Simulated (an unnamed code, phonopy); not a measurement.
# How KF (Carobbiite, Fm-3m) expands on warming, part 2 of 4

How much does KF (Carobbiite) expand with temperature?

What experiment has found for this phase:
- volume expansion coefficient 104.4 1e-6/K and heat capacity C_P per formula unit 49 J/mol/K near room temperature (given in “High-Throughput Prediction of Finite-Temperature Properties using the Quasi-Harmonic Approximation”, 2016, arXiv:1603.06924)
- volume expansion coefficient 95.1 1e-6/K near room temperature (given in “Descriptors for thermal expansion in solids”, 2017, arXiv:1701.03966)

unnamed code; DFT LDA, scalar-relativistic, plane waves, PAW.

So far. Step 2 (A first coarse run): The start is under -3.5 GPa at this level and looks like an insulator or semiconductor on this mesh. Step 5 (Relaxing to small residual forces and stress): The residual pressure is 3.7e-5 GPa, small enough for phonons.

### Step 6. Phonons on strained cells, cutoff 487.2 eV, k-mesh 8×8×8

The study relaxes the crystal at several strains, solves the phonons on some of them and minimises the free energy at each temperature (static energy, vibrations, the electrons in a metal, and PV under a set pressure); the q-mesh sets how far the force constants reach.

Contents of input.yaml:

```yaml
crystal:
  lattice:
    - [0.0, 2.5810700738, 2.5810700738]
    - [2.5810700738, 0.0, 2.5810700738]
    - [2.5810700738, 2.5810700738, 0.0]
  atoms:
    - { symbol: K, position: [0.0, 0.0, 0.0] }
    - { symbol: F, position: [0.5, 0.5, 0.5] }
kpoints:
  mp_grid: { grid: [8, 8, 8] }
hamiltonian:
  xc: lda
scf:
  occupations: { method: fixed }
output:
  eigenvalues: true
phonons:
  method: dfpt
  qmesh: [2, 2, 2]
  temperatures: { t_max: 800.0, t_step: 50 }
  thermal_expansion: {}
```

Started as:

```bash
$ dft run input.yaml --threads 4 --pin off --max-ram 16384MiB --backend cpu --events-out ev --progress --plain --runs-dir out
```

Numbers of over 12 decimals in the logs are rounded to 6 here.

Log:

```text
[...]
Crystal: 2 atoms, lattice volume = 34.390 Å³
Basis set: ecut = 487.2 eV, 869 PW (Γ), exchange–correlation on 54×54×54 points (8 copies of the dense FFT grid, shifted against one another)
Bands: 12, of which v1, the nominal top of the filled ones, is band 8 counted from 1 (7 counted from 0)
Symmetry: 48 space group operations
[...]
k-points: 29 of 512
[...]
SCF iter   1: F=—  HF=-2292.807424 eV  |F-HF|=—  |Δ(HF+E_count)|=         —  Δρ=1.59e-2  dr2=6.58e-2  ethr=1.77e-3  ⟨swp⟩=4.0  Hψ=1878  notcnv=0  defer=46
[...]
SCF iter   8: F=-2292.786284 eV  HF=-2292.786284 eV  |F-HF|=7.28e-12  |Δ(HF+E_count)|=  1.03e-10  Δρ=1.99e-7  dr2=8.31e-12  ethr=1.00e-12  ⟨swp⟩=6.9  Hψ=1909  notcnv=0
SCF 1 converged in 8 iterations: F = -2292.786284 eV  dr2 = 8.31e-12
[...]
relax step   1: F+E_penalty+E_count = -2292.78628417 eV  Δ(F+E_penalty+E_count) = +0.000e0 eV  max|allowed force component| = 1.127e-28 eV/Å  Δτ_max = 0.0000 Å  (8 SCF iters, accepted)
SCF converged after 8 iterations
Free energy (F): -2292.786284 eV
[...]
Internal energy: -2292.786284 eV  (E = F + TS)
E sigma→0 (E₀):  -2292.786284 eV
Fermi energy:    1.777896 eV
[...]
--- Stress (GPa, compression-positive) ---
        0.003637       0.000000      -0.000000
        0.000000       0.003637       0.000000
        0.000000      -0.000000       0.003637
  P = ⅓ Tr σ = 0.0036 GPa (0.036 kbar)
--- Band table (eV; the first three rows and the last of 29) ---
  k-point 0: bands = [... 4 lower, -6.9725, 1.7779, 1.7779, 1.7779, 8.1458, 12.5743, 12.5743, 12.5743]
  k-point 1: bands = [... 4 lower, -6.9791, 1.6037, 1.7065, 1.7065, 8.6275, 12.2865, 12.8118, 12.8118]
  k-point 2: bands = [... 4 lower, -6.9947, 1.2392, 1.5388, 1.5388, 9.7879, 11.9373, 13.4093, 13.4093]
  k-point 28: bands = [... 4 lower, -7.0766, 1.2631, 1.6605, 1.6605, 11.5732, 11.5732, 13.4422, 15.7630]
── thermal expansion: 3 new cells, 3 in all ──
thermal expansion: relaxation of cell 2
thermal expansion: relaxation of cell 3
── thermal expansion: 2 new cells, 5 in all ──
thermal expansion: relaxation of cell 4
thermal expansion: lower-state search of cell 4
thermal expansion: phonons of cell 4
thermal expansion: relaxation of cell 5
thermal expansion: phonons of cell 5
── thermal expansion: 8 new cells, 13 in all ──
thermal expansion: relaxation of cell 6
thermal expansion: relaxation of cell 7
thermal expansion: relaxation of cell 8
thermal expansion: relaxation of cell 9
thermal expansion: relaxation of cell 10
thermal expansion: relaxation of cell 11
thermal expansion: relaxation of cell 12
thermal expansion: relaxation of cell 13
thermal expansion: phonons of cell 6
thermal expansion: phonons of cell 7
thermal expansion: phonons of cell 8
thermal expansion: phonons of cell 9
thermal expansion: phonons of cell 10
WARN: thermal expansion: narrow_supercell: the supercell is narrow for a crystal that has a band gap and may be polar, so the expansion can be far off: type phonons.supercell or phonons.qmesh [3, 3, 3] or more in a new run
--- Relaxed structure (1 steps of the walk, 1 accepted, 0 SCFs on fresh bases) ---
  F+E_penalty+E_count = -2292.78628417 eV   max|allowed force component| = 1.127e-28 eV/Å
  atoms:
    - { symbol: K, position: [0.0, 0.0, 0.0] }
    - { symbol: F, position: [0.500000, 0.500000, 0.500000] }
--- Thermal expansion: 13 cells in 3 rounds, 0 GPa ---
  no lower state was reached at cell 4
  without vibrations: a 3.65030, b 3.65030, c 3.65030 Å, V 34.3930 Å³, B 43.72 GPa
  at 0 K: a 3.66484, b 3.66484, c 3.66484 Å, V 34.8056 Å³, B 41.91 GPa
  zero-point expansion: a +0.398, b +0.398, c +0.398, V +1.200 %
      T/K        a/Å        b/Å        c/Å       V/Å³ | expansion of a, b, c, V (1e-6/K)   | that of V in the mean from 25 °C | C_P, C_V (J/mol K of the cell) | B_T, B_S (GPa)
     0.00    3.66484    3.66484    3.66484    34.8056 |    0.00    0.00    0.00    0.00 |   58.58 |     0.000     0.000 |    41.91    41.91
   100.00    3.66713    3.66713    3.66713    34.8711 |   16.87   16.87   16.87   50.62 |   78.82 |    30.702    30.481 |    41.09    41.39
   200.00    3.67562    3.67562    3.67562    35.1138 |   27.41   27.41   27.41   82.22 |   89.30 |    44.706    43.592 |    38.97    39.97
   298.15    3.68643    3.68643    3.68643    35.4243 |   32.07   32.07   32.07   96.20 |       - |    49.125    46.968 |    36.64    38.33
   350.00    3.69275    3.69275    3.69275    35.6071 |   34.09   34.09   34.09  102.27 |   99.51 |    50.552    47.778 |    35.35    37.40
   450.00    3.70609    3.70609    3.70609    35.9942 |   38.07   38.07   38.07  114.20 |  105.95 |    52.801    48.641 |    32.70    35.50
   550.00    3.72107    3.72107    3.72107    36.4324 |   42.79   42.79   42.79  128.38 |  113.00 |    55.014    49.082 |    29.83    33.43
   650.00    3.73814    3.73814    3.73814    36.9362 |   49.11   49.11   49.11  147.32 |  121.30 |    57.687    49.336 |    26.62    31.12
   750.00    3.75818    3.75818    3.75818    37.5334 |   58.56   58.56   58.56  175.69 |  131.76 |    61.490    49.495 |    22.92    28.48
   800.00    3.76983    3.76983    3.76983    37.8834 |   65.56   65.56   65.56  196.67 |  138.32 |    64.239    49.554 |    20.80    26.97
  the static fit leaves 0.001 meV an atom of the energies and, of the stresses, 0.000 GPa of each cell's largest along a strain (root mean squares over the cells), whose Pulay part it has at -0.011 GPa
  vibrations' free energy: its fit leaves 0.0002 meV an atom at the most
  the electrons' free energy at temperature is not in it: every band gap is over 0.83 eV
  free energies summed between the sampled wave vectors
  estimated error of the fitted expansion in any direction: up to 1.299e-6/K, at 800 K (an estimate, not a bound: it was exceeded on models of known expansion)
  by sums over the sampled wave vectors an expansion of the volume parts by up to 6.00e-6/K
  by a static energy of one degree less an expansion of the volume parts by up to 0.91e-6/K
  the FFT grids of the static calculations differ: 27 × 27 × 27, 30 × 30 × 30
  band gaps on the cells' k-points are 5.664 to 6.542 eV
  narrow_supercell: the supercell is narrow for a crystal that has a band gap and may be polar, so the expansion can be far off: type phonons.supercell or phonons.qmesh [3, 3, 3] or more in a new run
```

Wall time 1.8 min (4 threads of Arm Neoverse V1, shared host); peak memory 0.53 GiB; 6.5 min of CPU time.

This step gave:

* pressure: 0.003637 GPa
* volume expansion coefficient at 298 K: 96.20 1e-6/K
* C_P at 298 K: 24.56 J/mol-atom/K
* entropy at 298 K: 32.31 J/mol-atom/K
* isothermal bulk modulus at 298 K: 36.64 GPa
* Grüneisen parameter at 298 K: 1.601
* volume at 298 K: 17.71 Å³/atom
* principal linear expansion coefficients at 298 K: 32.07, 32.07, 32.07 1e-6/K

Strained cells of the study; zero-point energy where phonons were solved; the pressures are stresses at a fixed cutoff and can carry an offset from the finite basis. Expansion cells, by row:

| cell | \|a\| (Å) | \|b\| (Å) | \|c\| (Å) | V (Å³/atom) | E - E_lowest (meV/atom) | pressure, compression positive (GPa) | gap (eV) | zero-point energy (meV/atom) |
| --- | --- | --- | --- | --- | --- | --- | --- | --- |
| 1 | 3.65 | 3.65 | 3.65 | 17.19 | 0 | -0.007 | 6.368 | - |
| 2 | 3.679 | 3.679 | 3.679 | 17.61 | 1.3 | -0.992 | 6.232 | - |
| 3 | 3.621 | 3.621 | 3.621 | 16.79 | 1.384 | 1.102 | 6.508 | - |
| 4 | 3.651 | 3.651 | 3.651 | 17.2 | 0.001 | -0.024 | 6.366 | 33.05 |
| 5 | 3.669 | 3.669 | 3.669 | 17.46 | 0.536 | -0.652 | 6.28 | 32.22 |
| 6 | 3.677 | 3.677 | 3.677 | 17.58 | 1.107 | -0.919 | 6.242 | 31.86 |
| 7 | 3.704 | 3.704 | 3.704 | 17.96 | 4.275 | -1.72 | 6.123 | 30.68 |
| 8 | 3.731 | 3.731 | 3.731 | 18.36 | 9.375 | -2.435 | 6.006 | 29.51 |
| 9 | 3.758 | 3.758 | 3.758 | 18.76 | 16.27 | -3.068 | 5.893 | 28.35 |
| 10 | 3.785 | 3.785 | 3.785 | 19.17 | 24.85 | -3.628 | 5.782 | 27.2 |
| 11 | 3.614 | 3.614 | 3.614 | 16.69 | 2.123 | 1.384 | 6.542 | - |
| 12 | 3.632 | 3.632 | 3.632 | 16.95 | 0.513 | 0.654 | 6.453 | - |
| 13 | 3.815 | 3.815 | 3.815 | 19.63 | 36.13 | -4.168 | 5.664 | - |

Quasi-harmonic; a, b, c are the run's own cell vectors. Expansion, by row:

| T (K) | a (Å) | b (Å) | c (Å) | alpha (deg) | beta (deg) | gamma (deg) | cell volume (Å³/cell) | alpha_a (1e-6/K) | alpha_b (1e-6/K) | alpha_c (1e-6/K) | alpha_V (1e-6/K) | C_P (J/mol-atom/K) | C_V (J/mol-atom/K) | S (J/mol-atom/K) | B_T (GPa) | B_S (GPa) | Grueneisen | extrapolation | fit error (1e-6/K) |
| --- | --- | --- | --- | --- | --- | --- | --- | --- | --- | --- | --- | --- | --- | --- | --- | --- | --- | --- | --- |
| 0 | 3.665 | 3.665 | 3.665 | 60 | 60 | 60 | 34.81 | 0 | 0 | 0 | 0 | 0 | 0 | 0 | 41.91 | 41.91 | - | 0 | 0 |
| 50 | 3.665 | 3.665 | 3.665 | 60 | 60 | 60 | 34.81 | 4.97 | 4.97 | 4.97 | 14.9 | 5.859 | 5.854 | 2.299 | 41.8 | 41.83 | 1.115 | 0 | 0.01 |
| 100 | 3.667 | 3.667 | 3.667 | 60 | 60 | 60 | 34.87 | 16.87 | 16.87 | 16.87 | 50.62 | 15.35 | 15.24 | 9.571 | 41.09 | 41.39 | 1.433 | 0 | 0.03 |
| 150 | 3.671 | 3.671 | 3.671 | 60 | 60 | 60 | 34.98 | 23.6 | 23.6 | 23.6 | 70.81 | 20.03 | 19.71 | 16.8 | 40.08 | 40.72 | 1.516 | 0 | 0.04 |
| 200 | 3.676 | 3.676 | 3.676 | 60 | 60 | 60 | 35.11 | 27.41 | 27.41 | 27.41 | 82.22 | 22.35 | 21.8 | 22.91 | 38.97 | 39.97 | 1.554 | 0 | 0.03 |
| 250 | 3.681 | 3.681 | 3.681 | 60 | 60 | 60 | 35.27 | 30.02 | 30.02 | 30.02 | 90.05 | 23.69 | 22.88 | 28.06 | 37.8 | 39.15 | 1.58 | 0 | 0.03 |
| 298.1 | 3.686 | 3.686 | 3.686 | 60 | 60 | 60 | 35.42 | 32.07 | 32.07 | 32.07 | 96.2 | 24.56 | 23.48 | 32.31 | 36.64 | 38.33 | 1.601 | 0 | 0.06 |
| 300 | 3.687 | 3.687 | 3.687 | 60 | 60 | 60 | 35.43 | 32.14 | 32.14 | 32.14 | 96.42 | 24.59 | 23.5 | 32.46 | 36.6 | 38.29 | 1.602 | 0 | 0.06 |
| 350 | 3.693 | 3.693 | 3.693 | 60 | 60 | 60 | 35.61 | 34.09 | 34.09 | 34.09 | 102.3 | 25.28 | 23.89 | 36.3 | 35.35 | 37.4 | 1.622 | 0 | 0.1 |
| 400 | 3.699 | 3.699 | 3.699 | 60 | 60 | 60 | 35.79 | 36.03 | 36.03 | 36.03 | 108.1 | 25.86 | 24.14 | 39.72 | 34.05 | 36.47 | 1.643 | 0 | 0.13 |
| 450 | 3.706 | 3.706 | 3.706 | 60 | 60 | 60 | 35.99 | 38.07 | 38.07 | 38.07 | 114.2 | 26.4 | 24.32 | 42.8 | 32.7 | 35.5 | 1.664 | 0 | 0.13 |
| 500 | 3.713 | 3.713 | 3.713 | 60 | 60 | 60 | 36.21 | 40.29 | 40.29 | 40.29 | 120.9 | 26.94 | 24.45 | 45.61 | 31.3 | 34.49 | 1.687 | 0 | 0.09 |
| 550 | 3.721 | 3.721 | 3.721 | 60 | 60 | 60 | 36.43 | 42.79 | 42.79 | 42.79 | 128.4 | 27.51 | 24.54 | 48.2 | 29.83 | 33.43 | 1.712 | 0 | 0.09 |
| 600 | 3.729 | 3.729 | 3.729 | 60 | 60 | 60 | 36.67 | 45.68 | 45.68 | 45.68 | 137.1 | 28.13 | 24.61 | 50.62 | 28.27 | 32.31 | 1.738 | 0 | 0.21 |
| 650 | 3.738 | 3.738 | 3.738 | 60 | 60 | 60 | 36.94 | 49.11 | 49.11 | 49.11 | 147.3 | 28.84 | 24.67 | 52.9 | 26.62 | 31.12 | 1.768 | 0 | 0.36 |
| 700 | 3.748 | 3.748 | 3.748 | 60 | 60 | 60 | 37.22 | 53.28 | 53.28 | 53.28 | 159.8 | 29.69 | 24.71 | 55.07 | 24.84 | 29.85 | 1.801 | 0 | 0.42 |
| 750 | 3.758 | 3.758 | 3.758 | 60 | 60 | 60 | 37.53 | 58.56 | 58.56 | 58.56 | 175.7 | 30.75 | 24.75 | 57.15 | 22.92 | 28.48 | 1.839 | 0 | 0.13 |
| 800 | 3.77 | 3.77 | 3.77 | 60 | 60 | 60 | 37.88 | 65.56 | 65.56 | 65.56 | 196.7 | 32.12 | 24.78 | 59.17 | 20.8 | 26.97 | 1.884 | 0 | 1.3 |

The expansion coefficient by temperature; values in 1e-6/K:

| temperature (K) | volume | principal 1 |
| --- | --- | --- |
| 0 | 0 | 0 |
| 50 | 14.9 | 4.97 |
| 100 | 50.6 | 16.9 |
| 150 | 70.8 | 23.6 |
| 200 | 82.2 | 27.4 |
| 250 | 90.0 | 30.0 |
| 298 | 96.2 | 32.1 |
| 300 | 96.4 | 32.1 |
| 350 | 102 | 34.1 |
| 400 | 108 | 36.0 |
| 450 | 114 | 38.1 |
| 500 | 121 | 40.3 |
| 550 | 128 | 42.8 |
| 600 | 137 | 45.7 |
| 650 | 147 | 49.1 |
| 700 | 160 | 53.3 |
| 750 | 176 | 58.6 |
| 800 | 197 | 65.6 |

At 298 K the volume expansion is 96.2 × 10⁻⁶/K and B_T is 36.6 GPa. The log warns that this q-mesh is too narrow, so the figure can be far off. The program raised the cutoff to 487.2 eV by itself: with no cutoff typed, the study takes about 1.16 times the default for its relaxations and scales it with the volume for the phonons.

### Step 7. Free-energy fit

This step: DFT LDA, scalar-relativistic, plane waves, PAW (phonopy 4.10.0).

This step gave:

```yaml
volume_expansion_coefficient_at_300_k: 96.19 1e-6/K
isothermal_bulk_modulus_at_300_k: 36.62 GPa
c_p_at_300_k: 24.66 J/mol-atom/K
grueneisen_parameter_at_300_k: 1.599
```

The energy (each curve on its own zero) by volume; values in meV/atom:

| volume (Å³/atom) | static | F at 0 K | F at 300 K | F at 800 K |
| --- | --- | --- | --- | --- |
| 17.201 | 0 | 2.64 | 6.61 | 16.7 |
| 17.461 | 0.54 | 2.35 | 5.23 | 12.4 |
| 17.578 | 1.11 | 2.55 | 4.92 | 10.8 |
| 17.963 | 4.27 | 4.54 | 5.18 | 6.63 |
| 18.357 | 9.37 | 8.47 | 7.25 | 4.04 |
| 18.759 | 16.3 | 14.2 | 11.0 | 2.85 |
| 19.170 | 24.9 | 21.6 | 16.2 | 2.91 |

Phonopy-qha, vinet fit of F(V) at each temperature. Qha vinet, by row:

| T (K) | fitted volume (Å³/atom) | alpha_V (1e-6/K) | B_T (GPa) | C_P (J/mol-atom/K) | Grueneisen |
| --- | --- | --- | --- | --- | --- |
| 100 | 17.44 | 47.79 | 41.13 | 14.95 | 1.354 |
| 150 | 17.49 | 69.28 | 40.14 | 20.03 | 1.486 |
| 200 | 17.56 | 81.48 | 39.03 | 22.43 | 1.542 |
| 250 | 17.63 | 89.63 | 37.85 | 23.78 | 1.575 |
| 300 | 17.71 | 96.19 | 36.62 | 24.66 | 1.599 |
| 350 | 17.8 | 102.2 | 35.34 | 25.34 | 1.621 |
| 400 | 17.9 | 108.2 | 34.01 | 25.91 | 1.643 |
| 450 | 18 | 114.6 | 32.62 | 26.45 | 1.665 |
| 500 | 18.1 | 121.5 | 31.18 | 26.99 | 1.689 |
| 550 | 18.22 | 129.2 | 29.69 | 27.56 | 1.715 |
| 600 | 18.34 | 138.1 | 28.13 | 28.18 | 1.744 |
| 650 | 18.47 | 148.4 | 26.52 | 28.9 | 1.775 |
| 700 | 18.61 | 160.6 | 24.83 | 29.74 | 1.809 |
| 750 | 18.77 | 175.3 | 23.08 | 30.75 | 1.847 |

Table of volume expansion coefficient by temperature; values in 1e-6/K:

| temperature (K) | phonopy-qha, Vinet | unnamed code's own study |
| --- | --- | --- |
| 100 | 47.8 | 50.6 |
| 150 | 69.3 | 70.8 |
| 200 | 81.5 | 82.2 |
| 250 | 89.6 | 90.0 |
| 300 | 96.2 | 96.4 |
| 350 | 102 | 102 |
| 400 | 108 | 108 |
| 450 | 115 | 114 |
| 500 | 121 | 121 |
| 550 | 129 | 128 |
| 600 | 138 | 137 |
| 650 | 148 | 147 |
| 700 | 161 | 160 |
| 750 | 175 | 176 |

The fit gives a volume expansion of 96.2 × 10⁻⁶/K at 300 K, against 96.2 at 298 K from the study itself, whose static fit uses more cells.

(Part 2 of 4 ends here.)

[Logs are printed without paths, hosts, clocks, repeated set-up lines and the standing remarks that a program may print on its own settings, such as how far it seeks lower states.]

[Hosts, paths, dates, database ids (printed as entryN), source tags and the programs' standing remarks are cut or masked in the printed files.]

[A step with changed settings may run another functional than the one named; its input shows which.]
